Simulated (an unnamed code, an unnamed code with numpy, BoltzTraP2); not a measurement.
## What limits the mobility in BaS

Wanted: Fröhlich constants, polaron energies and a first estimate of mobilities in BaS. The cell was relaxed beforehand at this level; its volume lies 2.0 % over that of the starting entry.

Calculated with the unnamed code; DFT PBE, scalar-relativistic, plane waves, PAW.

Report form: the programs' logs are mostly left out.

## (1) The starting structure

Symmetry: Fm-3m, No. 225, cubic system. Conventional cell: a = 6.429 Å, b = 6.429 Å, c = 6.429 Å, α = 90.00°, β = 90.00°, γ = 90.00°. Nearest to Ba lie 6 S at 3.21 Å. Nearest to S lie 6 Ba at 3.21 Å. Farther neighbours and most contacts between anions are not listed.

## (2) Tighter thresholds

The runs that follow take small differences, which need a base closer to rest than an ordinary relaxation gives.

The input, input.yaml:

```yaml
crystal:
  lattice:
    - [0.0, 3.2143927454, 3.2143927454]
    - [3.2143927454, 0.0, 3.2143927454]
    - [3.2143927454, 3.2143927454, 0.0]
  atoms:
    - { symbol: Ba, position: [0.0, 0.0, 0.0] }
    - { symbol: S, position: [0.5, 0.5, 0.5] }
kpoints:
  mp_grid: { grid: [8, 8, 8] }
hamiltonian:
  xc: pbe
scf:
  occupations: { method: fixed }
output:
  forces: true
  stress: true
  eigenvalues: true
relax:
  adjacent_minimum: "off"
  f_tol: 0.001
  max_steps: 60
  cell: { stress_tol: 0.01 }
```

The run is started by

```
dft run input.yaml --threads 2 --pin off --max-ram 5120MiB --backend cpu --events-out ev --progress --plain --runs-dir out
```

Wall time 2.2 s (2 threads of Intel Xeon Platinum 8259CL at 2.50GHz (Skylake/Cascade Lake), shared host); peak memory 0.4 GiB; 4 s of CPU time.

Little changed from the start: no atom moved by 0.005 Å and no cell edge by 0.1 %.

This step gave:

```yaml
free_energy: -6855.8642 eV
pressure: -0.007299 GPa
energy_per_atom: -3427.9321 eV
volume_per_atom: 33.21 Å³
vbm_k: 0, 0, 0
cbm_k: 0, -0.5, -0.5
gap_on_the_ground_state_mesh: 2.234 eV
direct_gap_on_the_ground_state_mesh: 2.350 eV
```

## (3) Curvature at the band edges

The curvature is taken from levels at small steps around each extremum, in 13 directions and at two step lengths.

input.yaml, the sections that differ from step 2:

```yaml
scf:
  occupations: { method: gaussian, width: 0.01 }
  n_extra_bands: 8
output:
  eigenvalues: true
  eigenstates:
    kpoints:
      - [0.0, -0.5, -0.5]
      - [0.0, -0.495907308, -0.495907308]
      - [0.004092692, -0.5, -0.495907308]
      - [0.004092692, -0.495907308, -0.5]
      - [0.00289397, -0.49710603, -0.49421206]
      - [-0.00289397, -0.49710603, -0.5]
      - [0.00289397, -0.49421206, -0.49710603]
      - [-0.00289397, -0.5, -0.49710603]
      [... 151 more points cut here ...]
checkpoint:
  read: start.run
  write: ck
  compress: false
  write_wavefunctions: false
  write_every: 100000
# crystal, kpoints, hamiltonian: as in step 2
# relax: removed
```

Run time: 3.6 s. Hardware: 2 threads; peak memory 0.4 GiB.

Numbers from this step:

```
gap                             : 2.234 eV
least direct gap at the extrema : 2.350 eV
```

Principal masses from central differences at 0.008 and 0.03 1/Å; none where several bands meet, where no mass tensor could be fitted or where the gap at the point is too small for a parabola. Band extrema:

```csv
band,point,k1,k2,k3,valleys in the zone,degeneracy,E - E_VBM (eV),direct gap there (eV),m1 (m_e),m2 (m_e),m3 (m_e),DOS mass of one valley (m_e),conductivity mass (m_e),non-parabolicity (1/eV)
conduction,X,0,-0.5,-0.5,3,1,2.234,2.35,0.339,0.339,1.3,0.531,0.45,-
valence,Γ,0,0,0,1,3,0,3.592,-,-,-,-,-,-
valence,X,0,-0.5,-0.5,3,2,-0.1161,2.35,-,-,-,-,-,-
```

The refined gap is 2.234 eV, within a few meV of the value on the ground-state mesh. The valence top is threefold here, which spin–orbit coupling would split.

## (4) Deformation potentials

Levels of different cells share no zero. Differences between bands need none; single edges are taken against the potential at the nuclei and a deep semicore band.

This step: DFT PBE, scalar-relativistic, plane waves, PAW (unnamed code with numpy post-processing).

This step gave:

* bulk modulus: 41.8 GPa
* conduction volume potential: 5.087 eV, from the deepest semicore band
* valence volume potential: 3.717 eV, from the deepest semicore band
* C11: 89.8 GPa
* C12: 17.7 GPa
* C44: 18.7 GPa
* shear deformation potential b: -0.94 eV (Bir-Pikus, valence band at Γ)
* shear deformation potential d: -1.35 eV (Bir-Pikus, valence band at Γ)
* Ξu of the X valleys: 0.656 eV, Herring-Vogt Xi_u of that conduction valley
* effective acoustic potentials: 5.11, 4.37 eV, electrons and holes, as the scattering model takes them: the volume part, with a shear part where a uniaxial potential or b and d were obtained; below cubic symmetry the r.m.s. over the strain directions that were run, each counted once
* volume deformation potential of the gap: 1.37 eV, dE_gap/dlnV
* pressure coefficient of the gap: -32.8 meV/GPa

Central differences at +-0.005; hydro per unit volume strain; trig: xy = yz = xz; mean over a degenerate set; potential at the nuclei: smooth potential under a Gaussian of 0.2 Å, mean over atoms; neither reference gives absolute potentials. Deformation, by row:

```csv
strain,band,point,kx (Å⁻¹),ky (Å⁻¹),kz (Å⁻¹),"dE/d(strain), from the electrostatic potential at the nuclei (eV)",the same from the deepest semicore band (eV),lowest branch less the mean (eV),highest branch less the mean (eV)
hydro,conduction,X,-0.977,0,0,3.779,5.087,-,-
hydro,valence,Γ,0,0,0,2.41,3.717,0,0
zz,conduction,X,-0.977,0,0,3.552,4.871,-,-
zz,conduction,X,0,0,-0.977,4.208,5.528,-,-
zz,valence,Γ,0,0,0,2.408,3.728,-1.881,0.94
trig,conduction,X,-0.977,0,0,-0.011,-0.003,-,-
trig,valence,Γ,0,0,0,-0.002,0.006,-4.677,2.338
```

One per cent more volume, by uniform scaling, moves the gap of 2.23 eV by +14 meV.

## (5) Zone-centre phonons and dielectric response

The response to fields and displacements at Γ gives ε∞, the Born charges and the optical modes.

This step: DFT PBE, scalar-relativistic, plane waves, PAW (unnamed code).

input.yaml, the sections that differ from step 3:

```yaml
scf:
  occupations: { method: fixed }
output:
  eigenvalues: true
phonons:
  method: dfpt
  dielectric: true
  rigid_motions: translations
# crystal, kpoints, hamiltonian: as in step 3
# checkpoint: removed
```

Elapsed: 25 s, on 2 threads; peak memory 0.6 GiB; 47 s of CPU time.

This step gave:

```
Γ frequencies : 0, 0, 0, 135.2, 135.2, 135.2 cm⁻¹ (negative: imaginary), no LO-TO term
point group   : m-3m
```

ε∞:

```
4.74 0.00 0.00
0.00 4.74 0.00
0.00 0.00 4.74
```

ε₀ (ions relaxed, fixed cell):

```
15.30  0.00  0.00
 0.00 15.30  0.00
 0.00  0.00 15.30
```

Born charge (rows field, columns displacement) (e), principal values of the symmetric part by kind of site:

```csv
atom,atoms with these values,low,middle,high,mean
Ba1,1,2.60,2.60,2.60,2.60
S2,1,-2.60,-2.60,-2.60,-2.60
```

In full for Ba1:

```
2.60 0.00 0.00
0.00 2.60 0.00
0.00 0.00 2.60
```

Transverse modes. Lines of the infrared spectrum (strongest = 100):

```csv
position (cm⁻¹),label,"IR intensity ((D/A)^2/amu), degenerate modes summed, relative"
135,T1u,100
```

No LO-TO term; unit eigenvectors of the mass-weighted matrix. The modes at Γ (shares of kinetic energy by element, %):

```csv
mode,frequency (cm⁻¹),symmetry,Ba %,S %
1,0.0,T1u,81,19
2,0.0,T1u,81,19
3,0.0,T1u,81,19
4,135.2,T1u,19,81
5,135.2,T1u,19,81
6,135.2,T1u,19,81
```

Displacements in mode 6 (135.2 cm⁻¹), the largest set to 1:
```
Ba1  0.00  0.00 -0.23
S2   0.00  0.00  1.00
```

The ions raise the dielectric constant from 4.74 to 15.3, as means over the axes. At Γ itself the modes leave out the LO-TO term; with it the longitudinal polar modes lie above their transverse partners.

## (6) Models fed with these numbers

The masses and dielectric data now enter closed formulas: Feynman's polaron for polar coupling, and, with the potentials and the stiffness, relaxation times for acoustic, polar and impurity scattering.

This step: DFT PBE, scalar-relativistic, plane waves, PAW (unnamed code with numpy post-processing).

This step gave:

```
electron hydrogenic level : 26.2 meV, effective-mass donor or acceptor, conductivity mass and static constant
electron bohr radius      : 18 Å
hole hydrogenic level     : 51.9 meV, effective-mass donor or acceptor, conductivity mass and static constant
hole bohr radius          : 9.07 Å
Wannier exciton binding   : 181, 17.4 meV, with eps_inf and with eps_static
```

Parabolic valleys; elastic rates added, polar scattering with in-scattering (Rode's ladder). Electrons at 300 K, model:

```csv
n = N_ionised (cm^-3),mobility (cm²/Vs),|S| (uV/K),conductivity (S/cm),power factor (uW/cm K²)
1.00e15,40.3,1078,0.00646,0.0075
1.00e16,40.2,880,0.0644,0.0498
1.00e17,39.7,683,0.635,0.296
1.00e18,37.5,489,6.01,1.44
1.00e19,33.9,301,54.4,4.94
1.00e20,33.9,136,543,10
```

Isotropic Froehlich model, one effective LO mode; binding, v, w, mass and radius near 0 K, while the mobility takes v and w at 300 K. Polarons, by row:

```csv
carrier,Froehlich alpha,alpha hw (meV),Feynman binding energy (meV),v,w,model mass v²/w² (band masses),radius (Å),Hellwarth mobility at 300 K (cm²/Vs)
electron,2.25,67.8,70.3,3.24,2.63,1.52,25.4,23.5
hole,3.59,108,115,3.52,2.39,2.17,12.2,5.42
```

300 K, model. The mobility, electron, mobility by carriers:

```csv
carriers (cm^-3),"mobility, electron, mobility (cm²/Vs)"
1.0e15,40.3
1.0e16,40.2
1.0e17,39.7
1.0e18,37.5
1.0e19,33.9
1.0e20,33.9
```

Models at n = N_ionised = 1e16 cm^-3; no intervalley or optical deformation scattering. Table of electron mobility by temperature; values in cm²/Vs:

```csv
temperature (K),Hellwarth polaron,acoustic,polar optical,impurity,total
100,131,5300,658,20600,531
150,53.8,2880,171,33300,157
200,35.3,1870,84.2,47300,79.5
300,23.5,1020,42.1,78300,40.2
400,19.1,663,30.5,1.1e5,29
500,16.8,474,25.3,1.5e5,23.8
700,14.1,286,20.3,2.3e5,18.6
```

Models at n = N_ionised = 1e16 cm^-3; no intervalley or optical deformation scattering. Hole mobility, Hellwarth polaron against temperature:

```csv
temperature (K),"hole mobility, Hellwarth polaron (cm²/Vs)"
100,28.7
150,11.7
200,7.81
300,5.42
400,4.57
500,4.12
700,3.62
```

Formulas: α = (e²/4πε₀ħ)(1/ε∞ − 1/ε₀)√(m/2ħω) with the density-of-states mass of one valley; Feynman's variational v and w at temperature (Ōsaka), with Hellwarth's mobility on the conductivity mass; acoustic rate ∝ D² kT g(E)/C; Brooks–Herring impurities; elastic rates added at each energy, and the polar term solved with its in-scattering on Rode's ladder of energies E ± ħω; hydrogenic level 13.6 eV · m/ε₀² on the conductivity mass. The relaxation-time rows were computed again from the same inputs, since a first pass had left out the in-scattering and read low.

The models took:

| Item | Value |
| --- | --- |
| masses from | DFT PBE, scalar-relativistic, plane waves, PAW  |
| coupling from | DFT PBE, scalar-relativistic, plane waves, PAW  |
| ε∞ | 4.744  |
| ε static | 15.3  |
| LO energy | 30.11 meV, effective (Hellwarth-Biaggio B) |
| longitudinal modulus | 75.9 GPa |
| potential reference | deepest semicore band  |
| electron DOS mass | 0.531 m_e, one valley and band |
| electron conductivity mass | 0.45 m_e |
| electron valleys or bands | 3  |
| electron deformation potential | 5.11 eV (0.5 at least) |
| hole DOS mass | 1.35 m_e, one valley and band |
| hole conductivity mass | 0.892 m_e |
| hole valleys or bands | 3  |

## (7) Results

```
electron polaron                           : α = 2.25, binding 70.3 meV, Hellwarth mobility (polar modes) 23.5 cm²/Vs at 300 K
hole polaron                               : α = 3.59, binding 115 meV, Hellwarth mobility (polar modes) 5.42 cm²/Vs at 300 K
electron mobility, model, 300 K, 1e17 cm⁻³ : 39.7 cm²/Vs
electron hydrogenic level                  : 26.2 meV, effective-mass donor or acceptor, conductivity mass and static constant
electron bohr radius                       : 18 Å
hole hydrogenic level                      : 51.9 meV, effective-mass donor or acceptor, conductivity mass and static constant
hole bohr radius                           : 9.07 Å
Wannier exciton binding                    : 181, 17.4 meV, with eps_inf and with eps_static
```

**Reading.** The relaxation-time mobilities include in-scattering, computed again from the inputs after a first pass without it. Both carriers couple with intermediate strength, and form large polarons of raised mass. No relaxation-time mobility is given for the hole: its polar coupling is too strong for a scattering picture. The continuum model cannot tell whether a carrier traps itself on a few atoms, as holes do in many halides and oxides. Two models stand side by side: the polaron model dresses the carrier and counts polar modes alone, while the relaxation-time model keeps the bare mass and adds acoustic and impurity scattering, so their mobilities need not agree. Hellwarth's formula also reads low where kT is well under the phonon energy, by about 3kT/2ħω. For electrons at 300 K and 1e16 cm⁻³ the polar optical scattering limits the model's mobility. These are closed-form models on parabolic, isotropic bands, good for trends. They leave out intervalley, optical deformation and piezoelectric scattering, so where polar coupling is weak the mobilities can be several times too high, for holes up to ten times. Semilocal functionals usually give gaps that are too small, and light masses that are too light along with them. Spin–orbit coupling is left out, which can shift and split bands of the heavier elements.

[Launcher and loader lines and one remark on files are left out of these logs.]

[Logs are printed without paths, hosts, clocks, repeated set-up lines and the standing remarks that a program may print on its own settings, such as how far it seeks lower states.]

[Hosts, paths, dates, database ids (printed as entryN), source tags and the programs' standing remarks are cut or masked in the printed files.]
